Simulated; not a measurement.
**CsSnI3 (P4/mbm): the dielectric response by several routes**

Wanted: ε∞ of CsSnI3 (P4/mbm) from perturbation theory, a sum over states and the RPA step of G0W0, with cost.

Method: linear response on LDA, plane waves, PAW.

In doubt: the program warns that the response may not be converged on this k-mesh (step 2), which bears on dielectric and field responses.

### Step 1. The structure

Symmetry: P4/mbm, No. 127, tetragonal system. Conventional cell: a = 8.718 Å, b = 8.718 Å, c = 6.191 Å, α = 90.00°, β = 90.00°, γ = 90.00°. Nearest to Cs lie 12 I at 4.15 to 4.60 Å. Nearest to Sn lie 6 I at 3.10 Å. I has 2 Sn at 3.10 Å and 4 Cs at 4.36 Å nearest. Nearest to I lie 2 Sn at 3.10 Å and 4 Cs at 4.15 to 4.60 Å. Farther neighbours and most contacts between anions are not listed.

The cell and positions come from the Crystallography Open Database and are kept as given unless a step says otherwise. Spin-orbit coupling is left out unless a step names it. The default PAW set here is soft_2. Its files were made with PBE.

### Step 2. Response to a homogeneous field

The response to a uniform field gives ε∞, a yardstick for the screening that GW builds on its mesh.

This step: dielectric response by perturbation theory, LDA, plane waves, PAW.

The input, input.yaml:

```yaml
crystal:
  lattice:
    - [8.7182, 0.0, 0.0]
    - [0.0, 8.7182, 0.0]
    - [0.0, 0.0, 6.1908]
  atoms:
    - { symbol: Cs, position: [0.5, 0.0, 0.0] }
    - { symbol: Cs, position: [0.0, 0.5, 0.0] }
    - { symbol: Sn, position: [0.0, 0.0, 0.5] }
    - { symbol: Sn, position: [0.5, 0.5, 0.5] }
    - { symbol: I, position: [0.0, 0.0, 0.0] }
    - { symbol: I, position: [0.5, 0.5, 0.0] }
    - { symbol: I, position: [0.7763, 0.2763, 0.5] }
    - { symbol: I, position: [0.7237, 0.7763, 0.5] }
    - { symbol: I, position: [0.2237, 0.7237, 0.5] }
    - { symbol: I, position: [0.2763, 0.2237, 0.5] }
kpoints:
  mp_grid: { grid: [4, 4, 4] }
hamiltonian:
  xc: lda
scf:
  occupations: { method: fixed }
dielectric: {}
```

Started as:

```console
> dft run input.yaml --threads 3 --pin off --max-ram 92160MiB --backend cuda --events-out ev --progress --plain --runs-dir out --devices 1 --max-vram 13GiB
```

Numbers of over 12 decimals in the logs are rounded to 6 here.

Log:

```text
GPUs: using 1 of 1 available (devices: 1).
Engine: dft, x86_64-unknown-linux-gnu
Pseudopotentials: kind: paw
Pseudopotential: Cs, paw, valence charge 9, recommended cutoff 420 eV (normal), Cs.paw
Pseudopotential: Sn, paw, valence charge 14, recommended cutoff 420 eV (normal), Sn.paw
Pseudopotential: I, paw, valence charge 17, recommended cutoff 420 eV (normal), I.paw
Functional definition: SPW92
  exchange = slater_x
  correlation = pw_c
device memory: the entry about to start is reckoned to put 5.7 GiB on a device that reports 56.6 GiB free (of which the cap on the GPU budget leaves the run 13.0 GiB)
GPU FFT provider: cuFFT
GPU libraries: cuBLAS 13.8.2, cuFFT 12.4.0, cuSOLVER 12.3.4
Crystal: 10 atoms, lattice volume = 470.544 Å³
Basis set: ecut = 420 eV, 9213 PW (Γ), exchange–correlation on 120×120×90 points (8 copies of the dense FFT grid, shifted against one another)
Bands: 89, of which v1, the nominal top of the filled ones, is band 74 counted from 1 (73 counted from 0)
Symmetry: 16 space group operations
k-points: 30 of 64 (irreducible under 2 space group operations, time reversal used)
Non-local potential: Cs, projectors of the file, l = 0: 3, l = 1: 2, l = 2: 2, l = 3: 2
Non-local potential: Sn, projectors of the file, l = 0: 2, l = 1: 2, l = 2: 2, l = 3: 2
Non-local potential: I, projectors of the file, l = 0: 2, l = 1: 2, l = 2: 2, l = 3: 2
PAW form: soft (Blöchl's): semilocal exchange-correlation on the pseudo side does not see the compensation charge
PAW frozen core: Cs, regenerated for the run's functional, and the local potential with it (the file was generated under x = pbe(κ = 0.804, μ = 0.219515), c = pbe(β = 0.066725))
PAW frozen core: Sn, regenerated for the run's functional, and the local potential with it (the file was generated under x = pbe(κ = 0.804, μ = 0.219515), c = pbe(β = 0.066725))
PAW frozen core: I, regenerated for the run's functional, and the local potential with it (the file was generated under x = pbe(κ = 0.804, μ = 0.219515), c = pbe(β = 0.066725))
PAW one-centre angular grid: Cs, 194 points (default); XC on 64 Gauss nodes
PAW one-centre angular grid: Sn, 590 points (default); XC on 64 Gauss nodes
PAW one-centre angular grid: I, 590 points (default); XC on 64 Gauss nodes
Initial density: superposition of atomic densities (neutral atoms: chi_scale 0, normalization atom), corrected by the library's trained network
Initial wavefunctions: pseudopotential atomic-orbital guess
GPU buffer pool allocated for 162000 grid points (all kernels)
GPU transforms: local potential and band sums: pruned to the plane-wave sphere, on 60×60×45
Functional: x = slater, c = lda
SCF iter   1: F=—  HF=-66912.951506 eV  |F-HF|=—  |Δ(HF+E_count)|=         —  Δρ=3.99e-3  dr2=4.09e-2  ethr=1.77e-3  ⟨swp⟩=5.5  Hψ=9240  notcnv=0  defer=370
preconditioner: auto → Resta (q_TF=auto, 2.250 Å⁻¹)  ε∞=3.1  [insulator: Δε(μ)=0.279 eV  Ē_g=9.489 eV  n_scr=80 (ndim 8)  ℏωp=13.7 eV  f_vac=0.144  ε∞_Penn≈3.1]
SCF iter   2: F=—  HF=-66912.938835 eV  |F-HF|=—  |Δ(HF+E_count)|=   1.27e-2  Δρ=2.11e-3  dr2=1.17e-2  ethr=2.76e-5  ⟨swp⟩=2.2  Hψ=4458  notcnv=0  defer=389
SCF iter   3: F=—  HF=-66912.937976 eV  |F-HF|=—  |Δ(HF+E_count)|=   8.58e-4  Δρ=3.11e-4  dr2=5.66e-4  ethr=7.91e-6  ⟨swp⟩=2.5  Hψ=4478  notcnv=0  defer=389
SCF iter   4: F=—  HF=-66912.938087 eV  |F-HF|=—  |Δ(HF+E_count)|=   1.11e-4  Δρ=9.62e-5  dr2=1.19e-4  ethr=3.83e-7  ⟨swp⟩=2.0  Hψ=4589  notcnv=0  defer=387
SCF iter   5: F=—  HF=-66912.937417 eV  |F-HF|=—  |Δ(HF+E_count)|=   6.70e-4  Δρ=2.44e-5  dr2=8.03e-6  ethr=8.05e-8  ⟨swp⟩=2.0  Hψ=3325  notcnv=0  defer=376
SCF iter   6: F=—  HF=-66912.938416 eV  |F-HF|=—  |Δ(HF+E_count)|=   9.99e-4  Δρ=7.09e-6  dr2=4.67e-7  ethr=5.43e-9  ⟨swp⟩=2.0  Hψ=3158  notcnv=0  defer=366
SCF iter   7: F=—  HF=-66912.938416 eV  |F-HF|=—  |Δ(HF+E_count)|=   3.11e-8  Δρ=2.28e-6  dr2=2.98e-8  ethr=3.16e-10  ⟨swp⟩=2.3  Hψ=3669  notcnv=0  defer=366
SCF iter   8: F=—  HF=-66912.938416 eV  |F-HF|=—  |Δ(HF+E_count)|=   4.39e-9  Δρ=6.77e-7  dr2=2.23e-9  ethr=2.01e-11  ⟨swp⟩=2.0  Hψ=4469  notcnv=0  defer=366
SCF iter   9: F=-66912.938416 eV  HF=-66912.938416 eV  |F-HF|=1.46e-11  |Δ(HF+E_count)|=  3.20e-10  Δρ=1.05e-7  dr2=8.10e-11  ethr=1.00e-12  ⟨swp⟩=16.2  Hψ=18461  notcnv=0
SCF 1 converged in 9 iterations: F = -66912.938416 eV  dr2 = 8.10e-11
  greatest PAW one-centre occupation: 1.000 electrons in one spin orbital (limit 2), on the I atom at site 9 (counted from 0), in its partial waves of l = 2
the response reads at least the filled bands of the reference SCF and the lowest empty band at each k-point, and that SCF's band table does not vouch for those bands. The notice of the band table in this run's record says why
device memory: the entry about to start is reckoned to put 0.1 GiB (of the 0.5 GiB reckoned in all, the device holds 0.4 GiB already) on a device that reports 43.6 GiB free (of which the cap on the GPU budget leaves the run 12.6 GiB)
device memory: the entry about to start is reckoned to put 6.1 GiB (of the 6.5 GiB reckoned in all, the device holds 0.4 GiB already) on a device that reports 43.5 GiB free (of which the cap on the GPU budget leaves the run 12.6 GiB)
DFPT response loops at Γ: preconditioner auto → Resta (q_TF=auto, 2.250 Å⁻¹)  ε∞=14.2 (no band partly filled); β = 1.00, the filter's whole step (`scf.mixing.beta` (0.50) is not read by the response loops at its default; to damp them type it under 1.00, their step now; it binds the ground state too); Broyden in place of MSR1
── the response to a field inside a basis, on 8×8×10 k-points: an SCF that follows is theirs, and a resumed run solves both again ──
device memory: the entry about to start is reckoned to put 1.8 GiB on a device that reports 55.0 GiB free (of which the cap on the GPU budget leaves the run 12.6 GiB)
GPU FFT provider: cuFFT
GPU libraries: cuBLAS 13.8.2, cuFFT 12.4.0, cuSOLVER 12.3.4
Bands: 75, of which v1, the nominal top of the filled ones, is band 74 counted from 1 (73 counted from 0)
k-points: 50 of 640
Initial density: handed on by an earlier stage of this run
Initial wavefunctions: pseudopotential atomic-orbital guess (no wavefunctions were taken with the density)
GPU buffer pool allocated for 162000 grid points (all kernels)
GPU transforms: band sums: pruned to the plane-wave sphere, on 60×60×45
Eigensolver: Dense (50 Hₖ)
SCF iter   1: F=—  HF=-66912.818976 eV  |F-HF|=—  |Δ(HF+E_count)|=         —  Δρ=6.86e-4  dr2=2.01e-3  ethr=1.00e-1
preconditioner: auto → Resta (q_TF=auto, 2.250 Å⁻¹)  ε∞=4.7  [insulator: Δε(μ)=0.710 eV  Ē_g=7.157 eV  n_scr=80 (ndim 8)  ℏωp=13.7 eV  f_vac=0.122  ε∞_Penn≈4.7]
SCF iter   2: F=—  HF=-66912.818110 eV  |F-HF|=—  |Δ(HF+E_count)|=   8.65e-4  Δρ=3.27e-4  dr2=5.35e-4  ethr=1.36e-6
SCF iter   3: F=—  HF=-66912.817881 eV  |F-HF|=—  |Δ(HF+E_count)|=   2.29e-4  Δρ=3.98e-5  dr2=9.29e-6  ethr=3.61e-7
SCF iter   4: F=—  HF=-66912.817880 eV  |F-HF|=—  |Δ(HF+E_count)|=   1.33e-6  Δρ=1.26e-5  dr2=1.38e-6  ethr=6.28e-9
SCF iter   5: F=—  HF=-66912.817880 eV  |F-HF|=—  |Δ(HF+E_count)|=   1.18e-7  Δρ=2.63e-6  dr2=1.04e-7  ethr=9.32e-10
SCF iter   6: F=-66912.817880 eV  HF=-66912.817880 eV  |F-HF|=5.65e-9  |Δ(HF+E_count)|=   1.83e-8  Δρ=1.11e-6  dr2=1.12e-8  ethr=7.06e-11
SCF 1 converged in 6 iterations: F = -66912.817880 eV  dr2 = 1.12e-8
  greatest PAW one-centre occupation: 0.999 electrons in one spin orbital (limit 2), on the I atom at site 6 (counted from 0), in its partial waves of l = 2
device memory: the entry about to start is reckoned to put 0.1 GiB (of the 0.9 GiB reckoned in all, the device holds 0.8 GiB already) on a device that reports 48.7 GiB free (of which the cap on the GPU budget leaves the run 11.9 GiB)
device memory: the entry about to start is reckoned to put 9.0 GiB (of the 9.2 GiB reckoned in all, the device holds 0.1 GiB already) on a device that reports 49.0 GiB free (of which the cap on the GPU budget leaves the run 12.1 GiB)
DFPT response loops at Γ: preconditioner auto → Resta (q_TF=auto, 2.250 Å⁻¹)  ε∞=9.2 (no band partly filled); β = 1.00, the filter's whole step (`scf.mixing.beta` (0.50) is not read by the response loops at its default; to damp them type it under 1.00, their step now; it binds the ground state too); Broyden in place of MSR1
WARN: field response: inside a basis, on 8×8×10 points, no mesh in reach settles it: take ε∞, Z* and everything formed from them with what they may err, as stated (eps_inf_uncertainty, zstar_uncertainty_e), and compare with field_mesh: kpoints on a denser kpoints.mp_grid
SCF converged after 9 iterations
Free energy (F): -66912.938416 eV
Harris-Foulkes:  -66912.938416 eV  (|F-HF|=1.46e-11)
Internal energy: -66912.938416 eV  (E = F + TS)
E sigma→0 (E₀):  -66912.938416 eV
Fermi energy:    5.056846 eV
--- Per-component energies (eV) ---
  E_band       = -2867.744694
  E_kinetic    = 1793.467411
  E_local      = -17503.623073  (includes V_loc(G=0)·N_el)
  E_nonlocal   = -506.771808
  E_hartree    = 8916.009763
  E_xc         = -1868.003274
  E_vxc        = -1222.297400  (∫ρ·V_xc dr)
  E_paw        = -45746.524147  (= ΣΔE_a)
  E_vpaw       = -3260.539251  (= ΣTr[D̂ρ^β])
  E_aug_tail   = 0.000340  (compensation charges beyond the density's cutoff)
  E_ewald      = -12003.571827
  E_core_change = 6.078199  (= ΣΔE_core)
  E_smearing   = -0.000000  (= −TS)
  E_closure    = -0.000000  (closes the sum)
  Σ components = -66912.938416   (vs F -66912.938416, Δ=0.00e0)
--- Band table (eV; the first three rows and the last of 30) ---
  k-point 0: bands = [... 70 lower, 2.9774, 2.9774, 3.3450, 4.2838, 5.8614, 5.8614, 7.0741, 8.0349, ... 11 higher]
  k-point 1: bands = [... 70 lower, 3.0568, 3.0568, 3.3888, 4.3891, 5.6552, 5.6552, 7.4192, 7.6841, ... 11 higher]
  k-point 2: bands = [... 70 lower, 3.4100, 3.4100, 3.6296, 5.0568, 5.3547, 5.3990, 5.3990, 6.1294, ... 11 higher]
  k-point 29: bands = [... 70 lower, 3.3810, 3.3810, 4.2878, 4.2878, 5.8153, 5.8153, 5.8469, 5.8469, ... 11 higher]
--- Dielectric response (ions clamped): 3 representative field directions + reference, inside a basis on a mesh of 640 k-points (Σ response iterations 18) ---
  ε∞ (high-frequency dielectric tensor):
        8.959543     0.000000     0.000000
        0.000000     8.959543    -0.000000
        0.000000    -0.000000     8.343649
  Born effective charges Z* (e; rows j = field, columns β = displacement):
    site 0:
         1.33596   -0.09076    0.00000
        -0.09076    1.33596    0.00000
        -0.00000    0.00000    1.37022
    site 1:
         1.33596    0.09076    0.00000
         0.09076    1.33596    0.00000
        -0.00000    0.00000    1.37022
    site 2:
         5.78692   -0.58799   -0.00000
         0.58799    5.78692   -0.00000
        -0.00000   -0.00000    5.74443
    site 3:
         5.78692    0.58799   -0.00000
        -0.58799    5.78692   -0.00000
         0.00000   -0.00000    5.74443
    site 4:
        -0.74210    0.01975    0.00000
        -0.01975   -0.74210    0.00000
         0.00000    0.00000   -5.54054
    site 5:
        -0.74210   -0.01975    0.00000
         0.01975   -0.74210    0.00000
         0.00000    0.00000   -5.54054
    site 6:
        -3.19039    2.44806    0.00000
         2.44806   -3.19039    0.00000
        -0.00000    0.00000   -0.78706
    site 7:
        -3.19039   -2.44806    0.00000
        -2.44806   -3.19039    0.00000
         0.00000    0.00000   -0.78706
    site 8:
        -3.19039    2.44806    0.00000
         2.44806   -3.19039    0.00000
        -0.00000    0.00000   -0.78706
    site 9:
        -3.19039   -2.44806    0.00000
        -2.44806   -3.19039    0.00000
         0.00000    0.00000   -0.78706
  Z* charge neutrality: 2.109e-1 e pre-enforcement
  solved inside a basis spanned on kpoints, on 8×8×10 k-points, which do not settle them: ε∞ is read to err by 9.4e0, Z* by 7.0e0 e (field_mesh: kpoints solves on kpoints); Z* is corrected for what the basis lacks
```

It took 1.7 min on 1 × NVIDIA H100 80GB HBM3 (shared by 6 runs) with 3 threads of AMD EPYC 7R13 (Zen 3), shared host; peak memory 7.2 GiB; 3.7 min of CPU time.

The column dr2 measures how far the density is from self-consistency, as an energy; F and HF (Harris–Foulkes) agree once it is small.

Numbers from this step:

```
stated error of ε∞ : 9.4
```

One over ε∞ averages 0.11, well under the quarter of exact exchange in PBE0, which by this rule of thumb may open the gap too far.

High-frequency dielectric tensor:

```
8.96 0.00 0.00
0.00 8.96 0.00
0.00 0.00 8.34
```

Born effective charge (e), principal values of the symmetric part by kind of site:

```csv
atom,atoms with these values,low,middle,high,mean
Cs1,2,1.25,1.37,1.43,1.35
Sn3,2,5.74,5.79,5.79,5.77
I5,2,-5.54,-0.74,-0.74,-2.34
I7,4,-5.64,-0.79,-0.74,-2.39
```

In full for Sn3:

```
 5.79 -0.59  0.00
 0.59  5.79  0.00
 0.00  0.00  5.74
```

### Step 3. Independent-particle spectrum

The independent-particle spectrum shows where the oscillator strength lies, before excitons and local fields.

This step: independent-particle optics on LDA, plane waves, PAW.

input.yaml, as its differences from that of step 2:

```diff
@@ -22,2 +22,4 @@
   occupations: { method: fixed }
-dielectric: {}
+  n_extra_bands: 322
+output:
+  optics: { e_range: [0, 25], de: 0.1, sigma: 0.2 }
```

Log:

```text
[...]
GPUs: using 1 of 1 available (devices: 1).
[...]
GPU FFT provider: cuFFT
GPU libraries: cuBLAS 13.8.2, cuFFT 12.4.0, cuSOLVER 12.3.4
Crystal: 10 atoms, lattice volume = 470.544 Å³
Basis set: ecut = 420 eV, 9213 PW (Γ)
Bands: 396, of which v1, the nominal top of the filled ones, is band 74 counted from 1 (73 counted from 0)
Symmetry: 16 space group operations
[...]
k-points: 18 of 64
[...]
GPU buffer pool allocated for 162000 grid points (all kernels)
[...]
SCF iter   1: F=—  HF=-66912.952569 eV  |F-HF|=—  |Δ(HF+E_count)|=         —  Δρ=3.97e-3  dr2=3.91e-2  ethr=1.77e-3  ⟨swp⟩=4.9  Hψ=24361  notcnv=0  defer=5751
[...]
SCF iter   9: F=-66912.938415 eV  HF=-66912.938415 eV  |F-HF|=0.00e0  |Δ(HF+E_count)|=  4.37e-11  Δρ=3.54e-8  dr2=4.70e-12  ethr=1.00e-12  ⟨swp⟩=19.4  Hψ=90485  notcnv=0
SCF 1 converged in 9 iterations: F = -66912.938415 eV  dr2 = 4.70e-12
[...]
Optics k sum: 0 of 18 k-points
Optics k sum: 1 of 18 k-points
[...]
Optics k sum: 18 of 18 k-points
[...]
SCF converged after 9 iterations
Free energy (F): -66912.938415 eV
[...]
Internal energy: -66912.938415 eV  (E = F + TS)
E sigma→0 (E₀):  -66912.938415 eV
Fermi energy:    5.056847 eV
[...]
--- Band table (eV; the first three rows and the last of 18) ---
  k-point 0: bands = [... 70 lower, 2.9774, 2.9774, 3.3450, 4.2838, 5.8614, 5.8614, 7.0741, 8.0349, ... 318 higher]
  k-point 1: bands = [... 70 lower, 3.0568, 3.0568, 3.3888, 4.3891, 5.6552, 5.6552, 7.4192, 7.6841, ... 318 higher]
  k-point 2: bands = [... 70 lower, 3.4100, 3.4100, 3.6296, 5.0568, 5.3547, 5.3990, 5.3990, 6.1294, ... 318 higher]
  k-point 17: bands = [... 70 lower, 3.3810, 3.3810, 4.2878, 4.2878, 5.8153, 5.8153, 5.8469, 5.8469, ... 318 higher]
```

Run time: 6.5 min. Hardware: 1 × NVIDIA H100 80GB HBM3 (shared by 6 runs) with 3 threads; peak memory 6.3 GiB; 13 min of CPU time.

This step gave:

```
ε∞ without local fields (xx, yy, zz)                                   : 9.928, 9.928, 10.88
electrons in the f-sum (xx, yy, zz)                                    : 140.3, 140.3, 140.4
bands in the explicit sum (the static value is completed to all bands) : 396
```

The sum gives ε∞ = 9.93 and 10.88 without local fields.

The ε₂ has structure finer than the step of the table below, so its rows give means over 1 eV, whole bins alone (the curve runs from 0 to 25 eV). Peaks (eV: height): xx=yy 2.5: 8.26, 6.0: 5.75; zz 2.3: 9.02, 6.0: 5.72.

Independent particles, no local fields, Gaussian width 0.2 eV. Table of ε₂ by photon energy; means over each step:

```csv
photon energy (eV),xx=yy,zz
1,3.22,3.97
2,7.60,8.55
3,6.08,5.64
4,3.12,2.83
5,2.86,2.67
6,5.19,5.20
7,3.26,3.43
8,3.41,3.57
9,2.39,2.41
10,1.58,1.53
11,1.23,1.23
12,1.28,1.22
13,1.80,1.77
14,1.54,1.53
15,0.942,0.955
16,0.584,0.570
17,0.433,0.429
18,0.371,0.368
19,0.323,0.345
20,0.253,0.242
21,0.203,0.197
22,0.178,0.175
23,0.178,0.172
24,0.132,0.130
```

(Part 1 of 2 ends here.)

[Paths, hosts, dates, memory and timing lines, banners, echoed tables and standing remarks are left out of the program output.]

[Logs are printed without paths, hosts, clocks, repeated set-up lines and the standing remarks that a program may print on its own settings, such as how far it seeks lower states.]

[Runs of the session that timed out or met a known fault of the program may be left out.]

[Cells called generated may have been cut or substituted from an entry of the Crystallography Open Database or the Materials Project.]

[Hosts, paths, dates, database ids (printed as entryN), source tags and the programs' standing remarks are cut or masked in the printed files.]
